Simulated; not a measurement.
# Li_i (8-fold void) in LiF (Fm-3m), charge +1, part 2 of 2

How does the lattice of LiF (Fm-3m) respond to Li_i (8-fold void) at charge +1, and which states lie at the filling edge? The model is a cell of 54 host atoms with 1 Li put in.

Plane-wave PAW DFT, PBEsol; relaxation and single points of a defect supercell at fixed charge in a uniform background.

So far: The starting structure; Geometry, PBEsol.

## Step 3: Single point

Level of this step: plane-wave PAW DFT, PBEsol; single point of a charged defect supercell on the structure relaxed with PBEsol; PAW set soft_1.

Defect states can disperse in a cell of this size, so the energy is taken again at a 2×2×2 shifted mesh, on the relaxed structure. This run also reports how far each state near the gap is spread.

The sampling is now a 2×2×2 shifted mesh.

qp1.point/input.yaml reads:

```yaml
crystal:
  checkpoint: "../qp1.relax.run"
  host: checkpoint
total_charge: 1
basis:
  ecutwfc: 420
  xc_grid: 2
hamiltonian:
  xc: pbesol
  pseudopotentials: { kind: paw, paw: { folder: soft_1 }, xc_functional: pbe }
kpoints:
  mp_grid: { grid: [2, 2, 2], shift: [0.5, 0.5, 0.5] }
scf:
  occupations: { method: fermi_dirac, width: 0.01 }
  max_iter: 100
output:
  forces: true
  eigenvalues: true
  charged_corrections:
    epsilon: 2.09
    static_epsilon: 9.46
    defect_position: [0.083333, 0.75, 0.75]
  eigenstates: { localisation: true }
  populations: true
  band_densities: [{ bands: [v1, v1] }, { bands: [c1, c1] }]
  write_density: true
  write_potential: true
  volumetric_format: npy
  elf: true
checkpoint:
  read: "../qp1.relax.run"
  write: "../qp1.point.run"
  compress: false
  write_wavefunctions: false
  write_every: 100000
```

The run is started by

```
$ dft run input.yaml --threads 4 --pin off --max-ram 7536MiB --backend cpu --events-out ev --progress --plain --runs-dir out
```

Numbers of over 12 decimals in the logs are rounded to 6 here.

Log:

```text
[...]
crystal.checkpoint: the structure is that of <dir>, a `relax` run, at its step 6: its result, under pbesol at a charge of 1 e; 55 atoms read, 0 with a starting moment; crystal.structure_sha256 for this input is
[...]
Crystal: 55 atoms, lattice volume = 434.138 Å³
Basis set: ecut = 420 eV, 8441 PW (Γ), exchange–correlation on 120×120×120 points (8 copies of the dense FFT grid, shifted against one another)
Bands: 191, of which v1, the nominal top of the filled ones, is band 136 counted from 1 (135 counted from 0)
Symmetry: 1 space group operations
[...]
k-points: 4 of 8 (time reversal used)
[...]
iter 1 solved again at ethr=7.99e-7 eV; its pass at ethr=3.10e-3 eV (dr2=2.17e-3 eV) is discarded
[...]
SCF iter   6: F=-27385.517382 eV  HF=-27385.517382 eV  |F-HF|=3.78e-9  |Δ(HF+E_count)|=   5.54e-8  Δρ=1.43e-6  dr2=7.63e-9  ethr=3.68e-11  ⟨swp⟩=6.0  Hψ=3168  notcnv=0
SCF 1 converged in 6 iterations: F = -27385.517382 eV  dr2 = 7.63e-9
[...]
SCF converged after 6 iterations
Free energy (F): -27385.517382 eV
[...]
Internal energy: -27385.517382 eV  (E = F + TS)
E sigma→0 (E₀):  -27385.517382 eV
Fermi energy:    5.734691 eV
[...]
--- Forces (eV/Å), atoms counted from 1 ---
  atom   1  Li    -0.00017425    -0.00073073    -0.00019978
  atom   2  F      0.00271869    -0.00009301     0.00002708
  [... 2 atoms left out ...]
  atom   5  Li    -0.00334011    -0.00128296    -0.00302062
  [... 6 atoms left out ...]
  atom  12  F     -0.01018997     0.00400746    -0.01041230
  atom  13  Li    -0.00300459    -0.00310888    -0.00157634
  [... 2 atoms left out ...]
  atom  16  F     -0.01101287    -0.00903438     0.00485181
  atom  17  Li     0.00647193     0.00637484     0.00661589
  atom  18  F     -0.00368135    -0.00297109    -0.00197315
  [... 9 atoms left out ...]
  atom  28  F     -0.00202172    -0.00035344    -0.00060330
  [... 6 atoms left out ...]
  atom  35  Li    -0.00119058    -0.00336371    -0.00301206
  [... 18 atoms left out ...]
  atom  54  F      0.00144736    -0.00624361    -0.00675624
  atom  55  Li     0.01623008     0.01171601     0.01287638
  max |Σ_I F_I| component: 1.12e-5 eV/Å
--- Charged-cell corrections in eV (Makov–Payne, q = +1.000 e, ε = 2.090 of the electrons, 9.460 with the ions) ---
[...]
E_corr1          = +1.314032  (monopole, q²α_M/2εL)
  F Makov-Payne    = n/a  (the rows are of the electrons' constant alone; dft place-levels tells what screens the charge)
[...]
--- Band table (eV) ---
[...]
[... further k-points left out ...]
--- Löwdin populations: 55 sites ---
  site symbol       q [e]
     0     Li      2.2161
     1      F      7.7169
  [... 2 atoms left out ...]
     4     Li      2.2133
  [... 6 atoms left out ...]
    11      F      7.7092
    12     Li      2.2133
  [... 2 atoms left out ...]
    15      F      7.7092
    16     Li      2.2132
    17      F      7.7090
  [... 9 atoms left out ...]
    27      F      7.7175
  [... 6 atoms left out ...]
    34     Li      2.2133
  [... 18 atoms left out ...]
    53      F      7.7092
    54     Li      2.2177
  spilling = 0.005927 (of n_electrons = 272.000000)
--- Band densities, each state counted as filled ---
  window                                       electrons  max residual (eV)  cut levels
  bands: [v1, v1]                               2.000000             1.7e-9           1
  bands: [c1, c1]                               2.000000             4.5e-4           0
```

Elapsed: 21 s, on 4 threads of Intel Xeon Platinum 8375C at 2.90GHz (Ice Lake), shared host; peak memory 1.8 GiB.

The column dr2 measures how far the density is from self-consistency, as an energy; F and HF (Harris–Foulkes) agree once it is small.

Under PBEsol at a 2×2×2 shifted mesh the largest force component on this structure is 0.02 eV/Å.

From eigenstates.tsv, first k-point; energies on the run's zero. The participation number counts the atoms that a state is spread over, of 55; bands count from 0.

| spin | band | energy (eV) | occupation | participation | largest share on | share |
| --- | --- | --- | --- | --- | --- | --- |
| both | 130 | 0.964 | 2.00 | 13.6 | F46 | 0.19 |
| both | 131 | 0.964 | 2.00 | 13.7 | F46 | 0.19 |
| both | 132 | 0.989 | 2.00 | 22.5 | F2 | 0.10 |
| both | 133 | 0.989 | 2.00 | 22.6 | F32 | 0.08 |
| both | 134 | 1.111 | 2.00 | 16.0 | F22 | 0.12 |
| both | 135 | 1.112 | 2.00 | 16.0 | F38 | 0.13 |
| both | 136 | 10.349 | 0.00 | 49.4 | F12 | 0.03 |
| both | 137 | 11.385 | 0.00 | 51.0 | F18 | 0.03 |
| both | 138 | 11.770 | 0.00 | 44.0 | F18 | 0.06 |
| both | 139 | 11.851 | 0.00 | 40.0 | F16 | 0.06 |
| both | 140 | 11.852 | 0.00 | 40.0 | F12 | 0.06 |

Under PBEsol at the first k-point of a 2×2×2 shifted mesh, the highest filled state is spread over 16 of 55 atoms, and the lowest empty one, 9.24 eV above it, is spread over 49 of 55 atoms.

Valence electrons by atom (Löwdin), nearest atoms first, with the excess over far atoms of the same element, which can also hold differences between inequivalent host sites (the log counts sites from 0):

| atom | distance from the centre (Å) | electrons | excess |
| --- | --- | --- | --- |
| Li55 | 0.01 | 2.218 | 0.001 |
| F16 | 1.73 | 7.709 | -0.008 |
| F18 | 1.73 | 7.709 | -0.008 |
| F12 | 1.73 | 7.709 | -0.008 |
| F54 | 1.74 | 7.709 | -0.008 |
| Li35 | 2.10 | 2.213 | -0.004 |
| Li5 | 2.10 | 2.213 | -0.004 |
| Li13 | 2.11 | 2.213 | -0.004 |

Smooth density of the highest filled band in the ac plane at fractional y = 0.750, through the centre, with atoms of Li within 0.45 Å of it.

Values in Å⁻³, 13 rows by 16 columns, each cell a mean:
```
0.000 0.000 0.001 0.001 0.000 0.000 0.003 0.013 0.014 0.003 0.000 0.000 0.001 0.002 0.001 0.000
0.000 0.000 0.002 0.005 0.001 0.000 0.001 0.016 0.050 0.019 0.002 0.000 0.001 0.005 0.004 0.001
0.000 0.000 0.000 0.002 0.001 0.000 0.000 0.001 0.010 0.013 0.003 0.000 0.000 0.001 0.002 0.001
0.000 0.000 0.000 0.000 0.000 0.000 0.000 0.000 0.000 0.001 0.001 0.000 0.000 0.000 0.000 0.000
0.000 0.000 0.001 0.000 0.000 0.000 0.001 0.002 0.002 0.000 0.000 0.000 0.002 0.002 0.000 0.000
0.000 0.000 0.003 0.004 0.001 0.000 0.000 0.004 0.013 0.005 0.000 0.000 0.003 0.010 0.005 0.001
0.000 0.000 0.001 0.004 0.002 0.000 0.000 0.001 0.007 0.008 0.001 0.000 0.000 0.004 0.009 0.003
0.000 0.000 0.000 0.000 0.001 0.000 0.000 0.000 0.000 0.001 0.001 0.000 0.000 0.000 0.002 0.001
0.000 0.001 0.002 0.001 0.000 0.000 0.001 0.002 0.001 0.000 0.000 0.000 0.001 0.001 0.000 0.000
0.000 0.004 0.015 0.015 0.003 0.000 0.002 0.011 0.020 0.006 0.001 0.000 0.003 0.008 0.004 0.001
0.000 0.001 0.013 0.051 0.019 0.002 0.000 0.005 0.034 0.023 0.003 0.000 0.001 0.008 0.013 0.003
0.000 0.000 0.001 0.008 0.011 0.002 0.000 0.000 0.003 0.007 0.003 0.000 0.000 0.000 0.002 0.002
0.000 0.000 0.000 0.000 0.001 0.001 0.001 0.001 0.000 0.000 0.000 0.000 0.000 0.000 0.000 0.000
```
Columns run along a (8.5 Å), rows up along c (8.5 Å). Atoms in or near the plane, at fractional coordinates: Li at (0.08, 0.75).

Smooth density of the lowest empty band in the ac plane at fractional y = 0.750, through the centre, with atoms of Li within 0.45 Å of it.

Ten steps, logarithmic in the rise over the least value, from '_' (0.04 × 1e-2 Å⁻³) to '@' (2.07 × 1e-2 Å⁻³), each cell a mean:
```
@@@@%%########**++++==----==++++**####**##%%@@@@
@@@@##==--++####**++--____::++**####**----**%%@@
@@@@##==**==++######==::==----**####**==**++**%%
%%%%##++##**==##%%%%**====++..++##%%##++**##--**
++##**++++====##%%%%##**--::..++##%%%%##++==--++
**@@@@########%%%%%%%%##**==--++##%%%%%%%%######
%%##@@##%%@@@@@@%%%%%%####**++++**##%%%%%%%%@@@@
@@%%**++##@@@@@@%%%%######**++==****####%%%%@@@@
@@@@##++**%%@@@@%%##++++++++++==++++++++++**%%@@
@@@@##----**%%@@%%**--____--++++++++==____--**%%
%%%%##++##==**%%%%##==--++::--++****++::++==--**
%%%%%%******==##%%%%**--====::++******====++..++
##%%%%##++====**%%%%##**--::::++**####**==::..++
##%%%%%%##****##%%%%%%##**====++**####****====++
####%%%%%%########%%######**++++****####****++++
****########******####******++==++**********++==
==++++++++****++++++++====++======++++++++++++==
++++--..::--++++====--....::====++++==::::--++++
****==::++::::==++++--::==::::++****==..==::--++
####**--====__--++++==::====__++**##**--==++..++
######**==::__--++**++==::::..++**####**----__==
##%%%%##**++--==++****++==----++####%%##**==--++
%%%%%%%%%%##++++++++****++++==**##%%%%%%%%##**##
%%%%%%%%%%##**++++++++++++++==++####%%%%%%%%%%%%
```
Columns run along a (8.5 Å), rows up along c (8.5 Å). Atoms in or near the plane, at fractional coordinates: Li at (0.08, 0.75).

ELF in the ac plane at fractional y = 0.750, through the centre, with atoms of Li within 0.45 Å of it. It is the smooth field of the valence electrons, not physical close to the nuclei.

Values, 13 rows by 16 columns, each cell a mean:
```
0.05 0.40 0.61 0.43 0.09 0.06 0.17 0.58 0.53 0.16 0.07 0.07 0.48 0.60 0.35 0.06
0.04 0.34 0.74 0.79 0.54 0.08 0.16 0.67 0.79 0.69 0.19 0.06 0.51 0.78 0.76 0.38
0.20 0.44 0.33 0.69 0.65 0.21 0.04 0.29 0.64 0.71 0.38 0.05 0.15 0.55 0.72 0.44
0.10 0.58 0.25 0.14 0.21 0.07 0.03 0.04 0.09 0.14 0.09 0.03 0.04 0.07 0.18 0.18
0.04 0.22 0.29 0.24 0.05 0.02 0.10 0.38 0.32 0.07 0.09 0.06 0.34 0.36 0.09 0.02
0.04 0.44 0.76 0.75 0.43 0.05 0.13 0.65 0.77 0.55 0.09 0.07 0.57 0.78 0.61 0.15
0.07 0.15 0.58 0.77 0.67 0.20 0.06 0.43 0.74 0.75 0.37 0.05 0.29 0.69 0.77 0.54
0.06 0.02 0.10 0.30 0.32 0.12 0.02 0.06 0.23 0.34 0.21 0.04 0.03 0.17 0.33 0.28
0.03 0.14 0.23 0.08 0.04 0.04 0.08 0.23 0.14 0.03 0.07 0.04 0.20 0.19 0.05 0.07
0.04 0.38 0.72 0.63 0.19 0.04 0.19 0.67 0.70 0.34 0.06 0.08 0.56 0.73 0.51 0.10
0.05 0.25 0.70 0.79 0.64 0.14 0.10 0.58 0.78 0.75 0.30 0.05 0.41 0.76 0.78 0.49
0.08 0.04 0.24 0.52 0.50 0.18 0.03 0.14 0.44 0.55 0.31 0.04 0.07 0.32 0.47 0.37
0.02 0.06 0.08 0.04 0.06 0.03 0.04 0.08 0.05 0.05 0.05 0.03 0.08 0.06 0.04 0.04
```
Columns run along a (8.5 Å), rows up along c (8.5 Å). Atoms in or near the plane, at fractional coordinates: Li at (0.08, 0.75).

From the caveats of place-levels on the PBEsol run of this state at a 2×2×2 shifted mesh, each cut to its opening words:

- charge +1: it parts from the run at its places by a charge that spreads by about 2 Å along one vector (1.2 Å or more is wide), by its potential at epsilon 2.09, taken for [...]
- charge +1: its displacements don't fall off away from the defect: farther atoms stand 0.013 Å off the host's places

## Step 4: Summary of results

| Quantity | Value |
| --- | --- |
| charge | +1 |
| total moment | none, the run has no spin polarisation |
| energy gained in the first finished relaxation of this state as set up | 2.64 eV, from the start as set up |
| largest displacement from the places given at the start | 0.37 Å |
| neighbours of Li55 | F 1.73, F 1.73, F 1.73, F 1.73, Li 2.10, Li 2.10, Li 2.10, Li 2.10 Å |
| highest filled state at the first k-point | spread over 16 of 55 atoms |
| lowest empty state at the first k-point | 9.24 eV above it, spread over 49 of 55 atoms |

**Reading.** At charge +1 the cell relaxes by 2.64 eV from its start (a figure that depends in part on that start) in its first finished relaxation; after the last one (PBEsol) atoms stand up to 0.37 Å from the places given at the start; at the first k-point the highest filled state is spread over 16 of 55 atoms and the lowest empty one lies 9.24 eV above it. place-levels (PBEsol) holds charge +1 at 0 μB, and puts (+1/0) at 9.13 eV (with band filling) (no change of the lowest state) above the valence top, with a gap of 9.06 eV. The energy fell by 2.643 eV from the randomly displaced start; against the sites as typed, Li17 ends farthest off, by 0.37 Å, once the mean shift is taken out. Against a neutral run at the same places, place-levels reads the difference in charge as wide (1.99 Å where it is widest against the cell, wide from 1.20 Å); the carrier so read can be that of either run. What this leaves open: the images are only 8.5 Å apart; PBEsol makes the gap too small and tends to spread out bound carriers.

[Logs are printed without paths, hosts, clocks, repeated set-up lines and the standing remarks that a program may print on its own settings, such as how far it seeks lower states.]

[Hosts, paths, dates, database ids (printed as entryN), source tags and the programs' standing remarks are cut or masked in the printed files.]

[A defect's name tells the site on which it was built; relaxed atoms can leave that site.]

[For some hosts the program warned that the k-mesh of the response run may be too coarse for force constants and the static dielectric constant; such warnings are not shown here.]
